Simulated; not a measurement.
# Al_Si (+1) in a 108-atom cell of SiC (P6_3mc), part 2 of 2

Aim: the structure, spin and electronic states of Al_Si in SiC (P6_3mc) with charge +1. The model is a cell of 108 host atoms with 1 Si taken out and 1 Al put in.

Plane-wave PAW DFT, r2SCAN; relaxation and single points of a defect supercell at fixed charge in a uniform background.

So far: Starting point; Relaxation, r2SCAN.

## Step 3: Levels and charges at this geometry

Level of this step: plane-wave PAW DFT, r2SCAN; single point of a charged defect supercell on the structure relaxed with r2SCAN; PAW set soft_1.

Defect states can disperse in a cell of this size, so the energy is taken again at a 2×2×2 shifted mesh, on the relaxed structure. This run also reports how far each state near the gap is spread.

The sampling is now a 2×2×2 shifted mesh.

qp1.point/input.yaml reads:

```yaml
crystal:
  checkpoint: "../qp1.relax.run"
  host: checkpoint
total_charge: 1
basis:
  ecutwfc: 500
  xc_grid: 2
hamiltonian:
  xc: r2scan
  pseudopotentials: { kind: paw, paw: { folder: soft_1 } }
kpoints:
  mp_grid: { grid: [2, 2, 2], shift: [0.5, 0.5, 0.5] }
scf:
  occupations: { method: fermi_dirac, width: 0.01 }
  max_iter: 100
output:
  forces: true
  eigenvalues: true
  charged_corrections:
    epsilon: [7.09, 7.09, 7.35]
    static_epsilon: [10.43, 10.43, 10.95]
    defect_position: [0.666667, 0.666667, 0.499722]
  eigenstates: { localisation: true }
  populations: true
  band_densities: [{ bands: [v1, v1] }, { bands: [c1, c1] }]
  write_density: true
  write_potential: true
  volumetric_format: npy
  elf: true
checkpoint:
  read: "../qp1.relax.run"
  write: "../qp1.point.run"
  compress: false
  write_wavefunctions: false
  write_every: 100000
```

On the command line:

```console
$ dft run input.yaml --threads 4 --pin off --max-ram 15073MiB --backend cpu --events-out ev --progress --plain --runs-dir out
```

Numbers of over 12 decimals in the logs are rounded to 6 here.

What it wrote:

```text
[...]
crystal.checkpoint: the structure is that of <dir>, a `relax` run, at its step 6: its result, under r2scan at a charge of 1 e; 108 atoms read, 0 with a starting moment; crystal.structure_sha256 for this input is
[...]
Crystal: 108 atoms, lattice volume = 1116.095 Å³
Basis set: ecut = 500 eV, 28399 PW (Γ), exchange–correlation on 144×144×240 points (8 copies of the dense FFT grid, shifted against one another)
Bands: 323, of which v1, the nominal top of the filled ones, is band 215 counted from 1 (214 counted from 0)
Symmetry: 1 space group operations
[...]
k-points: 4 of 8 (time reversal used)
[...]
Stability of the state it starts from, as read at its close in the unpolarized treatment: not read negative (Ritz values of 1 − χ₀K, real part plus size of imaginary part, from 1.4 to 3.5, by its mixing steps under no symmetry)
[...]
SCF iter  10: F=-48040.701766 eV  HF=-48040.701766 eV  |F-HF|=7.39e-8  |Δ(HF+E_count)|=   6.80e-8  Δρ=1.30e-6  dr2=9.11e-8  dr2_τ=2.64e-9  ethr=2.33e-11  ⟨swp⟩=11.5  Hψ=9379  notcnv=0
SCF 1 converged in 10 iterations: F = -48040.701766 eV  dr2 = 9.11e-8
[...]
SCF converged after 10 iterations
Free energy (F): -48040.701766 eV
[...]
Internal energy: -48040.688650 eV  (E = F + TS)
E sigma→0 (E₀):  -48040.695208 eV
Entropy (-TS):   -0.013116 eV (-0.121 meV/atom)
Fermi energy:    9.229042 eV
[...]
--- Forces (eV/Å), atoms counted from 1 ---
  atom   1  Si    -0.02696667     0.01050410    -0.03214641
  atom   2  Si     0.07348400    -0.03252784    -0.08164019
  [... 2 atoms left out ...]
  atom   5  Si    -0.32995595     0.16201686    -0.12841037
  [... 23 atoms left out ...]
  atom  29  Si    -0.03313112     0.18885987    -0.02361236
  [... 23 atoms left out ...]
  atom  53  Si    -0.34576282     0.22880019    -0.17333850
  [... 5 atoms left out ...]
  atom  59  C      0.32683704    -0.34299861     0.16465741
  [... 3 atoms left out ...]
  atom  63  Si    -0.23753689     0.18180815    -0.14449537
  [... 7 atoms left out ...]
  atom  71  C      0.32894953    -0.21982026     0.02910924
  [... 17 atoms left out ...]
  atom  89  Si    -0.08088111     0.07650697    -0.09751276
  [... 11 atoms left out ...]
  atom 101  Al    -0.38766095     0.35634077    -0.16418437
  [... 2 atoms left out ...]
  atom 104  C      0.06548276    -0.08796331     0.17646394
  [... 2 atoms left out ...]
  atom 107  C      0.32321456    -0.18749390     0.11298751
  [... 1 atom left out ...]
  max |Σ_I F_I| component: 6.60e-2 eV/Å
[...]
F Makov-Payne    = n/a  (the rows are of the electrons' constant alone; dft place-levels tells what screens the charge)
[...]
--- Band table (eV) ---
[...]
[... further k-points left out ...]
--- Löwdin populations: 108 sites ---
  site symbol       q [e]
     0     Si      2.9263
     1     Si      2.9260
  [... 2 atoms left out ...]
     4     Si      2.9325
  [... 23 atoms left out ...]
    28     Si      2.9369
  [... 23 atoms left out ...]
    52     Si      2.9331
  [... 5 atoms left out ...]
    58      C      5.0204
  [... 3 atoms left out ...]
    62     Si      2.9393
  [... 7 atoms left out ...]
    70      C      4.9995
  [... 17 atoms left out ...]
    88     Si      2.9359
  [... 11 atoms left out ...]
   100     Al      2.0743
  [... 2 atoms left out ...]
   103      C      5.0201
  [... 2 atoms left out ...]
   106      C      5.0141
  [... 1 atom left out ...]
  spilling = 0.010026 (of n_electrons = 430.000000)
--- Band densities, each state counted as filled ---
  window                                       electrons  max residual (eV)  cut levels
  bands: [v1, v1]                               2.000000             1.9e-9           0
  bands: [c1, c1]                               2.000000             9.0e-5           0
```

Wall time 4.1 min (4 threads of Arm Neoverse V1, shared host); peak memory 8 GiB; 16 min of CPU time.

Reading the cycles: dr2 is the Hartree energy of the density residual (eV), the measure of convergence; HF is the Harris–Foulkes estimate of the energy, which meets the free energy F at convergence.

Under r2SCAN at a 2×2×2 shifted mesh the largest force component on this structure is 0.39 eV/Å, so it isn't at rest in these settings.

States next to the filling edge at the first k-point, on the run's own zero (eigenstates.tsv). The participation number counts the atoms that a state is spread over, of 108; bands count from 0.

```tsv
spin	band	energy (eV)	occupation	participation	largest share on	share
both	210	8.702	2.00	59.7	C8	0.04
both	211	8.802	2.00	58.3	C71	0.05
both	212	8.890	2.00	73.7	C43	0.03
both	213	8.952	2.00	66.0	C104	0.05
both	214	9.078	2.00	45.2	C71	0.06
both	215	9.236	0.67	43.3	C71	0.09
both	216	12.233	0.00	98.7	Si64	0.02
both	217	12.241	0.00	98.7	Si4	0.02
both	218	12.520	0.00	97.3	Si75	0.02
both	219	12.533	0.00	91.5	Si87	0.02
both	220	12.845	0.00	105.3	Si4	0.01
```

Löwdin populations of the atoms near the centre, and their excess over far atoms of the same element, which can also hold differences between inequivalent host sites (the log counts sites from 0):

```tsv
atom	distance from the centre (Å)	electrons	excess
Al101	0.01	2.074	-
C59	1.95	5.020	0.056
C107	1.96	5.014	0.050
C104	2.00	5.020	0.056
C71	2.00	5.000	0.035
Si29	3.06	2.937	0.001
Si89	3.06	2.936	0.000
Si63	3.07	2.939	0.003
```

Electrostatic potential energy in the ac plane at fractional y = 0.667, through the centre, with atoms of Si and C and Al within 0.45 Å of it. With pseudopotentials it is smooth inside the atoms' cores, unlike the true potential.

Ten even steps from '_' (-26 eV) to '@' (13 eV), each cell a mean:
```
::..++%%@@@@**::....::##@@@@%%++..::..--%%@@@@##--..
++##%%@@@@@@@@##++++##@@@@@@@@%%##++**%%@@@@@@@@%%**
__::##%%%%@@%%--____--%%%%%%@@##..____++%%%%%%%%++__
..--####**##%%++....++####**####--..::**##****##**::
@@@@%%######%%@@@@@@@@%%######%%@@@@@@@@%%####%%@@@@
@@@@@@@@@@@@@@@@@@@@@@@@@@@@@@@@@@@@@@@@@@@@@@@@@@@@
@@@@@@%%%%%%@@@@@@@@@@@@%%%%%%@@@@@@@@@@@@%%%%@@@@@@
@@@@%%##****%%@@@@@@@@%%****##%%@@@@@@@@##****##%%@@
@@@@%%######%%@@@@@@@@%%######%%@@@@@@@@%%####%%%%@@
@@@@@@@@@@@@@@@@@@@@@@@@@@@@@@@@@@@@@@@@@@@@@@@@@@@@
==**%%@@@@@@%%**====##%%@@@@@@%%******%%@@@@@@%%##++
==__==%%@@%%++..--::..**%%@@%%++##@@%%++##@@%%##..::
::..++%%@@%%**......::##@@@@%%****%%##++%%@@@@##--..
++##%%@@@@@@@@##++++%%@@@@@@@@%%##**##%%@@@@@@@@%%**
__::##@@%%@@%%--____==%%@@@@@@##::__::##@@@@@@%%++__
..==####**####==....++%%##**####..__..**%%**####**::
@@@@%%######%%@@@@@@@@%%####%%@@%%%%%%@@%%####%%@@@@
@@@@@@@@@@@@@@@@@@@@@@@@@@@@@@@@@@@@@@@@@@@@@@@@@@@@
@@@@@@%%%%%%@@@@@@@@@@@@%%%%%%@@@@@@@@@@@@%%%%@@@@@@
@@@@%%##**##%%@@@@@@@@%%****##%%@@@@@@%%##****%%@@@@
@@@@%%######%%@@@@@@@@%%####%%%%@@@@@@%%%%####%%@@@@
@@@@@@@@@@@@@@@@@@@@@@@@@@@@@@@@@@@@@@@@@@@@@@@@@@@@
==**%%@@@@@@%%**====**%%@@@@@@%%++==++##%%@@@@%%##++
==__==%%%%%%++..----..**%%%%%%==..==..::##%%%%##::..
```
Columns run along a (9.2 Å; values clipped at the 3rd and 97th percentile), rows up along c (15.1 Å). Atoms in or near the plane, at fractional coordinates: Si at (0.00, 0.50), Si at (0.00, 0.00), C at (0.00, 0.87), C at (0.00, 0.37), Si at (0.33, 0.50), Si at (0.33, 0.00), C at (0.33, 0.87), C at (0.33, 0.37), Al at (0.67, 0.50), Si at (0.67, 0.00), C at (0.67, 0.87), C at (0.67, 0.37).

ELF in the ac plane at fractional y = 0.667, through the centre, with atoms of Si and C and Al within 0.45 Å of it. It is the smooth field of the valence electrons, not physical close to the nuclei.

Values, 13 rows by 16 columns, each cell a mean:
```
0.65 0.48 0.24 0.30 0.53 0.66 0.55 0.31 0.24 0.46 0.64 0.60 0.39 0.22 0.38 0.59
0.44 0.76 0.42 0.54 0.72 0.39 0.71 0.57 0.40 0.74 0.47 0.58 0.70 0.34 0.68 0.61
0.39 0.42 0.36 0.38 0.41 0.38 0.41 0.39 0.36 0.42 0.39 0.40 0.41 0.35 0.41 0.40
0.05 0.38 0.74 0.67 0.23 0.04 0.23 0.66 0.74 0.39 0.06 0.11 0.53 0.77 0.55 0.11
0.07 0.33 0.59 0.54 0.22 0.06 0.21 0.53 0.59 0.35 0.08 0.12 0.44 0.61 0.46 0.13
0.21 0.45 0.52 0.52 0.36 0.19 0.38 0.51 0.54 0.41 0.13 0.21 0.51 0.53 0.49 0.29
0.36 0.53 0.53 0.57 0.44 0.36 0.44 0.57 0.54 0.36 0.12 0.13 0.49 0.55 0.56 0.37
0.70 0.61 0.20 0.35 0.71 0.69 0.70 0.32 0.22 0.63 0.74 0.75 0.47 0.17 0.50 0.72
0.51 0.72 0.42 0.58 0.69 0.46 0.70 0.54 0.45 0.74 0.49 0.62 0.68 0.37 0.68 0.60
0.09 0.23 0.49 0.41 0.15 0.09 0.16 0.41 0.46 0.23 0.14 0.14 0.32 0.50 0.32 0.11
0.08 0.49 0.84 0.77 0.30 0.06 0.31 0.78 0.83 0.47 0.08 0.17 0.66 0.85 0.65 0.16
0.09 0.24 0.40 0.36 0.17 0.08 0.18 0.37 0.40 0.24 0.09 0.13 0.31 0.42 0.31 0.12
0.31 0.65 0.67 0.70 0.53 0.28 0.53 0.70 0.67 0.65 0.31 0.40 0.70 0.66 0.71 0.39
```
Columns run along a (9.2 Å), rows up along c (15.1 Å). Atoms in or near the plane, at fractional coordinates: Si at (0.00, 0.50), Si at (0.00, 0.00), C at (0.00, 0.87), C at (0.00, 0.37), Si at (0.33, 0.50), Si at (0.33, 0.00), C at (0.33, 0.87), C at (0.33, 0.37), Al at (0.67, 0.50), Si at (0.67, 0.00), C at (0.67, 0.87), C at (0.67, 0.37).

Valence density in the ac plane at fractional y = 0.667, through the centre, with atoms of Si and C and Al within 0.45 Å of it. It is the smooth field of the valence electrons, not physical close to the nuclei.

Values in e/Å³, 13 rows by 16 columns, each cell a mean:
```
0.6 0.3 0.2 0.2 0.4 0.6 0.4 0.2 0.2 0.3 0.5 0.5 0.3 0.2 0.2 0.5
1.5 0.8 0.3 0.4 1.0 1.6 1.1 0.4 0.3 0.7 1.5 1.4 0.5 0.2 0.5 1.3
0.4 0.3 0.2 0.3 0.3 0.4 0.3 0.3 0.2 0.3 0.4 0.4 0.3 0.2 0.3 0.3
0.1 0.2 0.6 0.5 0.2 0.1 0.2 0.5 0.6 0.2 0.1 0.1 0.3 0.6 0.3 0.1
0.1 0.2 0.4 0.4 0.2 0.1 0.2 0.4 0.4 0.2 0.1 0.1 0.3 0.5 0.3 0.1
0.2 0.3 0.3 0.3 0.2 0.2 0.3 0.3 0.3 0.2 0.1 0.1 0.3 0.3 0.3 0.2
0.2 0.4 0.3 0.4 0.3 0.2 0.3 0.3 0.3 0.2 0.1 0.1 0.2 0.3 0.4 0.3
1.1 0.5 0.2 0.2 0.8 1.2 0.7 0.2 0.2 0.5 1.0 0.8 0.3 0.1 0.3 1.0
1.1 0.6 0.3 0.4 0.9 1.1 0.8 0.4 0.3 0.7 1.2 1.1 0.5 0.3 0.5 1.0
0.1 0.2 0.3 0.3 0.1 0.1 0.1 0.3 0.3 0.2 0.1 0.1 0.2 0.3 0.2 0.1
0.1 0.3 0.7 0.5 0.2 0.1 0.2 0.6 0.7 0.3 0.1 0.1 0.4 0.7 0.4 0.1
0.1 0.2 0.3 0.2 0.1 0.1 0.1 0.2 0.3 0.2 0.1 0.1 0.2 0.3 0.2 0.1
0.2 0.4 0.5 0.5 0.4 0.2 0.4 0.5 0.5 0.4 0.2 0.3 0.5 0.5 0.4 0.3
```
Columns run along a (9.2 Å), rows up along c (15.1 Å). Atoms in or near the plane, at fractional coordinates: Si at (0.00, 0.50), Si at (0.00, 0.00), C at (0.00, 0.87), C at (0.00, 0.37), Si at (0.33, 0.50), Si at (0.33, 0.00), C at (0.33, 0.87), C at (0.33, 0.37), Al at (0.67, 0.50), Si at (0.67, 0.00), C at (0.67, 0.87), C at (0.67, 0.37).

From the caveats of place-levels on the r2SCAN run of this state at a 2×2×2 shifted mesh, each cut to its opening words:

- charge +1: it parts from the run at its places by a charge that spreads by about 2.9 Å along one vector (1.4 Å or more is wide), by its potential at epsilon [7.09, 7.09, [...]
- charge +1: a band-filling correction moves a carrier to the host's band edge, which changes its energy by -0.159 eV
- charge +1: its alignment with the host at atomic sites is doubtful: the mean over the far sites moves by +0.0905 eV from their farther parts to their nearer, more than [...]
- charge +1: the host's ions (past the first shell or, of a walk that freed a part, those that it held) aren't shown at rest: they stand up to 0.025 Å off their sites, 0.25 [...]
- charge +1: its sublattices stand up to 0.0166 Å off the host's, which by the two runs' forces adds about +0.03 eV to its energy against the host's, and moves the band [...]

## Step 4: Outcome

```
charge                                                                 : +1
total moment                                                           : none, the run has no spin polarisation
energy gained in the first finished relaxation of this state as set up : 4.00 eV, from the randomly displaced start
largest displacement from the ideal sites                              : 0.12 Å
neighbours of Al101                                                    : C 1.95, C 1.96, C 1.99, C 2.00, Si 3.06, Si 3.06, Si 3.07, Si 3.07, Si 3.08, Si 3.08, Si 3.08, Si 3.09, Si 3.09, Si 3.10 Å
move of Al101 off its site                                             : 0.01 Å
states at the filling edge                                             : filled in part
```

In words: At charge +1 the cell relaxes by 4.00 eV from its start (a figure that depends in part on that start) in its first finished relaxation; after the last one (r2SCAN) atoms stand up to 0.12 Å from the ideal sites. place-levels (r2SCAN) holds charge +1 at 0 μB (lowest) and 2 μB (0.06 eV over the lowest), and puts (+1/0) at -0.03 eV (with band filling) above the valence top, with a gap of 2.37 eV. The energy fell by 4.004 eV from the randomly displaced start; against the sites as typed, C71 ends farthest off, by 0.12 Å, once the mean shift is taken out. Against a neutral run at the same places, place-levels reads the difference in charge as wide (2.89 Å where it is widest against the cell, wide from 1.39 Å); the carrier so read can be that of either run. Under r2SCAN at a 2×2×2 shifted mesh, some levels at the filling edge are filled in part, under a smearing of 0.01 eV. Under r2SCAN at a 2×2×2 shifted mesh, the place-levels run that reads this state adds a band-filling term of -0.16 eV, which it does where it finds carriers beyond a band edge of the host. Limits: r2SCAN makes the gap too small and tends to spread out bound carriers; force components of up to 0.39 eV/Å remain in a run at the final settings.

[Logs are printed without paths, hosts, clocks, repeated set-up lines and the standing remarks that a program may print on its own settings, such as how far it seeks lower states.]

[Hosts, paths, dates, database ids (printed as entryN), source tags and the programs' standing remarks are cut or masked in the printed files.]

[A defect's name tells the site on which it was built; relaxed atoms can leave that site.]

[For some hosts the program warned that the k-mesh of the response run may be too coarse for force constants and the static dielectric constant; such warnings are not shown here.]
